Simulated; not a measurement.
**GaP (P6_3mc): the HSE06 gap against the k mesh of the hybrid**

How far can the k mesh of the hybrid be lowered for the gap of GaP (P6_3mc)?

Program: the unnamed code. Level of theory: DFT, HSE06, plane waves, PAW; PAW set soft_1. Results are calculated unless marked as measured.

### 1. Starting point

The structure is hexagonal, space group P6_3mc (No. 186). The conventional cell has a = 3.842 Å, b = 3.842 Å, c = 6.333 Å, α = 90.00°, β = 90.00°, γ = 120.00°. Nearest to Ga lie 4 P at 2.36 to 2.37 Å. Nearest to P lie 4 Ga at 2.36 to 2.37 Å. Farther neighbours are not listed.

Structure file:

```cif
data_structure
_symmetry_space_group_name_H-M 'P6_3mc'
_symmetry_Int_Tables_number 186
_cell_length_a 3.8417
_cell_length_b 3.8417
_cell_length_c 6.3329
_cell_angle_alpha 90.000
_cell_angle_beta 90.000
_cell_angle_gamma 120.000
_cell_volume 80.94
loop_
_atom_site_label
_atom_site_type_symbol
_atom_site_symmetry_multiplicity
_atom_site_Wyckoff_symbol
_atom_site_fract_x
_atom_site_fract_y
_atom_site_fract_z
_atom_site_occupancy
Ga1 Ga 2 b 0.66667 0.33333 0.50005 1
P1 P 2 b 0.66667 0.33333 0.87395 1
```

The cell and positions are those that the Materials Project relaxed with its own functionals (PBE, PBE+U or r2SCAN), kept fixed. This is not the form that GaP usually takes at ambient conditions.

### 2. k mesh of the hybrid: 3×3×2

Contents of input.yaml:

```yaml
crystal:
  lattice:
    - [3.8417188846, 0.0, 0.0]
    - [-1.9208594423, 3.3270261483, 0.0]
    - [0.0, 0.0, 6.33293273]
  atoms:
    - { symbol: Ga, position: [0.66666667, 0.33333333, 0.50005449] }
    - { symbol: Ga, position: [0.33333333, 0.66666667, 5.449e-05] }
    - { symbol: P, position: [0.66666667, 0.33333333, 0.87394551] }
    - { symbol: P, position: [0.33333333, 0.66666667, 0.37394551] }
kpoints:
  mp_grid: { grid: [3, 3, 2] }
  band_path:
    path:
      - [0.0, 0.0, 0.0]
      - [0.5, 0.0, 0.0]
      - [0.33333333, 0.33333333, 0.0]
      - [0.0, 0.0, 0.5]
      - [0.5, 0.0, 0.5]
      - [0.33333333, 0.33333333, 0.5]
    npoints: 1
hamiltonian:
  xc: hse06
  pseudopotentials: { kind: paw, paw: { folder: soft_1 } }
scf:
  occupations: { method: fixed }
  n_extra_bands: 5
output:
  eigenvalues: true
```

Started as:

```sh
> dft run input.yaml --threads 3 --pin off --max-ram 92160MiB --backend cuda --events-out ev --progress --plain --runs-dir out --devices 1 --max-vram 13GiB
```

Numbers of over 12 decimals in the logs are rounded to 6 here.

What it wrote:

```text
scf.n_extra_bands = 5 over 18 filled bands (N_el = 36.0): the run solves 23 bands
exact exchange: scf.exx.singularity resolves to wigner_seitz, which cuts the screened interaction at the faces of the exchange supercell's Wigner-Seitz cell, so that each pair interacts once, at the shortest of its separations (the periodic images that this leaves out come, for a point-like exchange hole, to about 0.001 eV on a filled level). The cut falls within the interaction's reach, and what an exchange supercel [...]
GPUs: using 1 of 1 available (devices: 1).
Engine: dft, x86_64-unknown-linux-gnu
Pseudopotentials: kind: paw
Pseudopotential: Ga, paw, valence charge 13, recommended cutoff 420 eV (normal), soft_1/Ga.paw
Pseudopotential: P, paw, valence charge 5, recommended cutoff 420 eV (normal), soft_1/P.paw
Functional definition: HSE06
  parameter a = 0.25
  parameter omega = 0.11/bohr
  exchange = pbe_x - a*pbe_x_sr(omega) + a*exact_x_sr(omega)
  correlation = pbe_c
davidson cushion auto → on  (no smearing: the cushion is to keep the highest requested band from converging to the state above it; pin scf.eigensolver.cushion to override)
device memory: the entry about to start is reckoned to put 1.1 GiB on a device that reports 43.6 GiB free (of which the cap on the GPU budget leaves the run 13.0 GiB)
GPU FFT provider: cuFFT
GPU libraries: cuBLAS 13.8.2, cuFFT 12.4.0, cuSOLVER 12.3.4
Crystal: 4 atoms, lattice volume = 80.944 Å³
Basis set: ecut = 420 eV, 1581 PW (Γ)
Bands: 23, of which v1, the nominal top of the filled ones, is band 18 counted from 1 (17 counted from 0)
Symmetry: 12 space group operations
Space group: P63mc (ITA 186), of the structure as read, at distance tolerance 4.3e-5 Å
k-points: 6 of 18
Non-local potential: Ga, projectors of the file, l = 0: 2, l = 1: 2, l = 2: 3, l = 3: 1
Non-local potential: P, projectors of the file, l = 0: 2, l = 1: 2, l = 2: 1
PAW form: soft (Blöchl's): semilocal exchange-correlation on the pseudo side does not see the compensation charge
PAW frozen core: Ga, regenerated for the run's functional, and the local potential with it (the file was generated under x = pbe(κ = 0.804, μ = 0.219515), c = pbe(β = 0.066725))
PAW frozen core: P, regenerated for the run's functional, and the local potential with it (the file was generated under x = pbe(κ = 0.804, μ = 0.219515), c = pbe(β = 0.066725))
PAW one-centre angular grid: Ga, 590 points (default); XC on 64 Gauss nodes
PAW one-centre angular grid: P, 110 points (default); XC on 64 Gauss nodes
Initial density: superposition of atomic densities (chi_scale 0.1, normalization cell, long waves kept (reshape's long-wave potential 0.00 eV rms))
Initial wavefunctions: pseudopotential atomic-orbital guess
GPU buffer pool allocated for 32805 grid points (all kernels)
GPU transforms: local potential and band sums: pruned to the plane-wave sphere, on 25×25×45
Functional: x = pbe(κ = 0.804, μ = 0.219515), c = pbe(β = 0.066725), warm-up for x = pbe(κ = 0.804, μ = 0.219515) + 0.25 (exact − pbe) at short range (hse, ω = 0.207870 Å⁻¹), c = pbe(β = 0.066725); HSE06 as pw.x's `hse` composes it (authors' and Libxc's form: `xc: wpbeh`)
SCF iter   1: F=—  HF=-9078.843309 eV  |F-HF|=—  |Δ(HF+E_count)|=         —  Δρ=4.75e-2  dr2=1.59e0  ethr=1.00e-1  ⟨swp⟩=4.8  Hψ=442  notcnv=0
preconditioner: auto → none  [insulator: Δε(μ)=1.630 eV  Ē_g=14.149 eV  n_scr=22 (ndim 8)  ℏωp=24.8 eV  f_vac=0.000]
SCF iter   2: F=—  HF=-9078.582187 eV  |F-HF|=—  |Δ(HF+E_count)|=   2.61e-1  Δρ=2.43e-2  dr2=2.62e-1  ethr=4.40e-3  ⟨swp⟩=3.8  Hψ=380  notcnv=0  defer=2
SCF iter   3: F=—  HF=-9078.576675 eV  |F-HF|=—  |Δ(HF+E_count)|=   5.51e-3  Δρ=6.70e-3  dr2=3.14e-2  ethr=7.27e-4  ⟨swp⟩=3.8  Hψ=402  notcnv=0  defer=2
iter 4 solved again at ethr=6.43e-6 eV; its pass at ethr=8.73e-5 eV (dr2=2.31e-3 eV) is discarded
SCF iter   4: F=—  HF=-9078.566841 eV  |F-HF|=—  |Δ(HF+E_count)|=   9.83e-3  Δρ=2.79e-3  dr2=2.31e-3  ethr=6.43e-6  ⟨swp⟩=2.3  Hψ=806  notcnv=0
[...]
preconditioner: auto → none  [insulator: Δε(μ)=2.197 eV  Ē_g=17.001 eV  n_scr=22 (ndim 8)  ℏωp=24.8 eV  f_vac=0.025]
SCF iter   2: F=—  HF=-9080.715279 eV  |F-HF|=—  |Δ(HF+E_count)|=   2.92e-2  Δρ=2.34e-3  dr2=5.24e-3  ethr=2.95e-6  ⟨swp⟩=4.7  Hψ=589  notcnv=0
SCF iter   3: F=—  HF=-9080.729716 eV  |F-HF|=—  |Δ(HF+E_count)|=   1.44e-2  Δρ=2.59e-3  dr2=2.34e-3  ethr=2.95e-6  ⟨swp⟩=4.2  Hψ=562  notcnv=0
SCF iter   4: F=—  HF=-9080.729311 eV  |F-HF|=—  |Δ(HF+E_count)|=   4.04e-4  Δρ=7.39e-4  dr2=3.04e-4  ethr=2.95e-6  ⟨swp⟩=3.0  Hψ=366  notcnv=0
SCF iter   5: F=—  HF=-9080.729308 eV  |F-HF|=—  |Δ(HF+E_count)|=   3.70e-6  Δρ=5.38e-5  dr2=2.85e-5  ethr=5.23e-7  ⟨swp⟩=2.7  Hψ=318  notcnv=0
SCF iter   6: F=-9080.729623 eV  HF=-9080.729640 eV  |F-HF|=1.66e-5  |Δ(HF+E_count)|=   3.32e-4  Δρ=1.91e-4  dr2=1.39e-5  ethr=4.97e-9  ⟨swp⟩=5.8  Hψ=654  notcnv=0
SCF 2 stopped early in 6 iterations: F = -9080.729623 eV  dr2 = 1.39e-5
hybrid outer 1: dexx = +1.700e-2 eV, tail = 1.17e-4 eV
GPU FFT provider: cuFFT
GPU libraries: cuBLAS 13.8.2, cuFFT 12.4.0, cuSOLVER 12.3.4
GPU buffer pool allocated for 32805 grid points (all kernels)
GPU transforms: local potential and band sums: pruned to the plane-wave sphere, on 25×25×45
Exchange kernel: α = 0.2500, screened, ω = 0.2079 Å⁻¹, Wigner–Seitz truncation, v(0) = 961.8032 eV·Å³, q-mesh 3×3×2, nearest image of the exchange supercell L = 11.53 Å, pair-density grid 18×18×30, without the augmentation charges, whose exchange is taken in its separable form by FFT convolution over the k-point mesh (sized by the pseudopotential files, 24×24×45 at the most), smooth part of the exact exchange by density-matrix convolution in up to 741.5 MiB of GPU memory as planned if the GPU has room (build and FFT work areas not counted)
Frozen-core exchange: fock
SCF iter   1: F=—  HF=-9080.729178 eV  |F-HF|=—  |Δ(HF+E_count)|=         —  Δρ=4.81e-5  dr2=2.36e-6  ethr=1.62e-6  ⟨swp⟩=3.0  Hψ=322  notcnv=0
preconditioner: auto → none  [insulator: Δε(μ)=2.251 eV  Ē_g=16.808 eV  n_scr=22 (ndim 8)  ℏωp=24.8 eV  f_vac=0.027]
SCF iter   2: F=—  HF=-9080.729184 eV  |F-HF|=—  |Δ(HF+E_count)|=   5.46e-6  Δρ=3.09e-5  dr2=6.22e-7  ethr=5.48e-9  ⟨swp⟩=4.7  Hψ=561  notcnv=0  defer=1
iter 3 solved again at ethr=1.30e-10 eV; its pass at ethr=1.39e-9 eV (dr2=4.67e-8 eV) is discarded
SCF iter   3: F=—  HF=-9080.729184 eV  |F-HF|=—  |Δ(HF+E_count)|=   1.33e-8  Δρ=9.88e-6  dr2=2.18e-7  ethr=1.30e-10  ⟨swp⟩=2.7  Hψ=637  notcnv=0
SCF iter   4: F=-9080.729184 eV  HF=-9080.729184 eV  |F-HF|=5.13e-10  |Δ(HF+E_count)|=   7.69e-7  Δρ=3.07e-6  dr2=1.02e-8  ethr=1.30e-10  ⟨swp⟩=5.0  Hψ=487  notcnv=0
SCF 3 converged in 4 iterations: F = -9080.729184 eV  dr2 = 1.02e-8
hybrid outer 2: dexx = +2.605e-6 eV, tail = 6.27e-8 eV, Δε = 7.48e-3 eV (about 2.40e-4 eV left of the loop's levels)
device memory: the entry about to start is reckoned to put 0.4 GiB on a device that reports 45.8 GiB free (of which the cap on the GPU budget leaves the run 13.0 GiB)
NSCF: frozen V_eff on 6 k-points
hybrid SCF converged: 2 outer / 10 inner (+5 warm-up), last move |dexx| = 2.61e-6 eV, tail = 6.27e-8 eV
Stability not checked: this state was not tested for a lower state beside it, because the functional holds exact exchange (a hybrid, or Hartree-Fock), whose exchange loop this test does not read (fock_operator; see scf.lower_state_search)
Free energy (F): -9080.729184 eV
Frozen-core exchange: fock
Harris-Foulkes:  -9080.729184 eV  (|F-HF|=5.13e-10)
Internal energy: -9080.729184 eV  (E = F + TS)
E sigma→0 (E₀):  -9080.729184 eV
Fermi energy:    6.755473 eV
--- Per-component energies (eV) ---
  E_band       = -190.464459
  E_kinetic    = 361.214995
  E_local      = -3363.874633  (includes V_loc(G=0)·N_el)
  E_nonlocal   = -118.958620
  E_hartree    = 2045.310169
  E_xc         = -220.105639
  E_vxc        = -189.075640  (∫ρ·V_xc dr)
  E_exx        = -112.673286  (= α·E_x^exact, valence–valence)
  E_paw        = -5048.778581  (= ΣΔE_a)
  E_vpaw       = -745.047228  (= ΣTr[D̂ρ^β])
  E_aug_tail   = -0.000429  (compensation charges beyond the density's cutoff)
  E_ewald      = -2622.936358
  E_core_change = 0.073197  (= ΣΔE_core)
  E_smearing   = -0.000000  (= −TS)
  E_closure    = -0.000000  (closes the sum)
  Σ components = -9080.729184   (vs F -9080.729184, Δ=1.82e-12)
--- Band table (eV; the first three rows and the last of 6) ---
  k-point 0: bands = [... 14 lower, 5.3816, 6.6251, 6.7555, 6.7555, 9.0070, 9.6381, 11.2791, 11.2791, ... 1 higher]
  k-point 1: bands = [... 14 lower, 5.9815, 5.9815, 5.9815, 5.9815, 9.8402, 9.8402, 12.0947, 12.0947, ... 1 higher]
  k-point 2: bands = [... 14 lower, 2.2289, 4.0632, 5.0625, 5.7204, 9.2906, 10.7699, 11.6843, 12.3604, ... 1 higher]
  k-point 5: bands = [... 14 lower, 2.4938, 2.4938, 4.9047, 4.9047, 10.0681, 10.0681, 12.4162, 12.4162, ... 1 higher]
```

The job ended after 22 s (1 × NVIDIA H100 80GB HBM3 (shared by 6 runs) with 3 threads of AMD EPYC 7R13 (Zen 3), shared host; peak memory 1.1 GiB; 17 s of CPU time).

Reading the cycles: dr2 is the Hartree energy of the density residual (eV), the measure of convergence; HF is the Harris–Foulkes estimate of the energy, which meets the free energy F at convergence.

This step gave:

* gap: 2.252 eV
* valence top at: Γ
* conduction bottom at: Γ
* least direct gap: 2.252 eV
* exact-exchange fraction: 0.25

The gap is direct, at Γ.

### 3. k mesh of the hybrid: 6×6×2

input.yaml: that of step 2 with these lines changed.

```diff
@@ -11,3 +11,3 @@
 kpoints:
-  mp_grid: { grid: [3, 3, 2] }
+  mp_grid: { grid: [6, 6, 2] }
   band_path:
```

What it wrote:

```text
[...]
GPUs: using 1 of 1 available (devices: 1).
[...]
GPU FFT provider: cuFFT
GPU libraries: cuBLAS 13.8.2, cuFFT 12.4.0, cuSOLVER 12.3.4
Crystal: 4 atoms, lattice volume = 80.944 Å³
Basis set: ecut = 420 eV, 1581 PW (Γ)
Bands: 23, of which v1, the nominal top of the filled ones, is band 18 counted from 1 (17 counted from 0)
[... 1 set-up line as in the run before ...]
[...]
k-points: 14 of 72
[...]
Fermi energy:    6.752550 eV
[...]
--- Band table (eV; the first three rows and the last of 14) ---
  k-point 0: bands = [... 14 lower, 5.3905, 6.5546, 6.7525, 6.7525, 8.9256, 9.5573, 11.2521, 11.2521, ... 1 higher]
  k-point 1: bands = [... 14 lower, 5.9856, 5.9856, 5.9856, 5.9856, 9.7604, 9.7604, 12.0619, 12.0619, ... 1 higher]
  k-point 2: bands = [... 14 lower, 4.7762, 4.8479, 6.1537, 6.3675, 9.7955, 10.5135, 11.6009, 11.9081, ... 1 higher]
  k-point 13: bands = [... 14 lower, 2.4383, 2.4383, 4.8535, 4.8535, 10.0383, 10.0383, 12.3802, 12.3802, ... 1 higher]
[key lines of the parts left out:]
Free energy (F): -9081.196134 eV
```

It took 14 s on 1 × NVIDIA H100 80GB HBM3 (shared by 6 runs) with 3 threads; peak memory 1.2 GiB.

Numbers from this step:

```yaml
gap: 2.173 eV
valence_top_at: Γ
conduction_bottom_at: Γ
least_direct_gap: 2.173 eV
```

The gap is 2.173 eV, −0.079 eV from the run before at this level.

### 4. k mesh of the hybrid: 6×6×4

input.yaml: that of step 3 with these lines changed.

```diff
@@ -11,3 +11,3 @@
 kpoints:
-  mp_grid: { grid: [6, 6, 2] }
+  mp_grid: { grid: [6, 6, 4] }
   band_path:
@@ -29 +29,5 @@
   eigenvalues: true
+  write_density: true
+  write_potential: true
+  elf: true
+  volumetric_format: npy
```

What it wrote:

```text
[...]
GPUs: using 1 of 1 available (devices: 1).
[...]
GPU FFT provider: cuFFT
GPU libraries: cuBLAS 13.8.2, cuFFT 12.4.0, cuSOLVER 12.3.4
Crystal: 4 atoms, lattice volume = 80.944 Å³
Basis set: ecut = 420 eV, 1581 PW (Γ)
Bands: 23, of which v1, the nominal top of the filled ones, is band 18 counted from 1 (17 counted from 0)
[... 1 set-up line as in the run before ...]
[...]
k-points: 21 of 144 (time reversal used)
[...]
Fermi energy:    6.753786 eV
[...]
--- Band table (eV; the first three rows and the last of 21) ---
  k-point 0: bands = [... 14 lower, 5.3929, 6.5587, 6.7538, 6.7538, 8.9271, 9.5563, 11.2541, 11.2541, ... 1 higher]
  k-point 1: bands = [... 14 lower, 5.5547, 5.5547, 6.5037, 6.5037, 9.1437, 10.4162, 11.4751, 11.4751, ... 1 higher]
  k-point 2: bands = [... 14 lower, 5.9874, 5.9874, 5.9874, 5.9874, 9.7633, 9.7633, 12.0634, 12.0634, ... 1 higher]
  k-point 20: bands = [... 14 lower, 2.4396, 2.4396, 4.8561, 4.8561, 10.0400, 10.0400, 12.3811, 12.3811, ... 1 higher]
[key lines of the parts left out:]
Free energy (F): -9081.183115 eV
```

Wall time 40 s (1 × NVIDIA H100 80GB HBM3 (shared by 6 runs) with 3 threads); peak memory 1.3 GiB.

This step gave:

- gap: 2.173 eV
- valence top at: Γ
- conduction bottom at: Γ
- least direct gap: 2.173 eV

The gap is 2.173 eV, as in the run before at this level.

### 5. The series

Differences are against the last row; a negative gap means that bands overlap, and a run with a band path holds that path's time. Times are wall times on 1 × NVIDIA H100 80GB HBM3 (shared by 6 runs) with 3 threads of AMD EPYC 7R13 (Zen 3), shared host, good to a factor of about two.

```tsv
k mesh of the hybrid	gap (eV)	direct gap (eV)	gap error (eV)	energy error (meV/atom)	irreducible k	time
3×3×2	2.252	2.252	+0.078	+113.5	6	22 s
6×6×2	2.173	2.173	−0.0003	−3.3	14	14 s
6×6×4	2.173	2.173	+0.000	+0.0	21	40 s
```

### 6. Results

```
3×3×2 : 2.252 eV
6×6×2 : 2.173 eV
6×6×4 : 2.173 eV
```

**Reading.** The gap holds to 0.02 eV from 6×6×2 on. At 3×3×2 the gap is off by +0.078 eV and the energy by +113 meV/atom. The gap is read over the mesh and added points near the edges, so meshes differ mainly through the density and, for a hybrid, the exchange operator.

[Paths, hosts, dates, memory and timing lines, banners, echoed tables and standing remarks are left out of the program output.]

[Logs are printed without paths, hosts, clocks, repeated set-up lines and the standing remarks that a program may print on its own settings, such as how far it seeks lower states.]

[Runs of the session that timed out or met a known fault of the program may be left out.]

[Cells called generated may have been cut or substituted from an entry of the Crystallography Open Database or the Materials Project.]

[Hosts, paths, dates, database ids (printed as entryN), source tags and the programs' standing remarks are cut or masked in the printed files.]
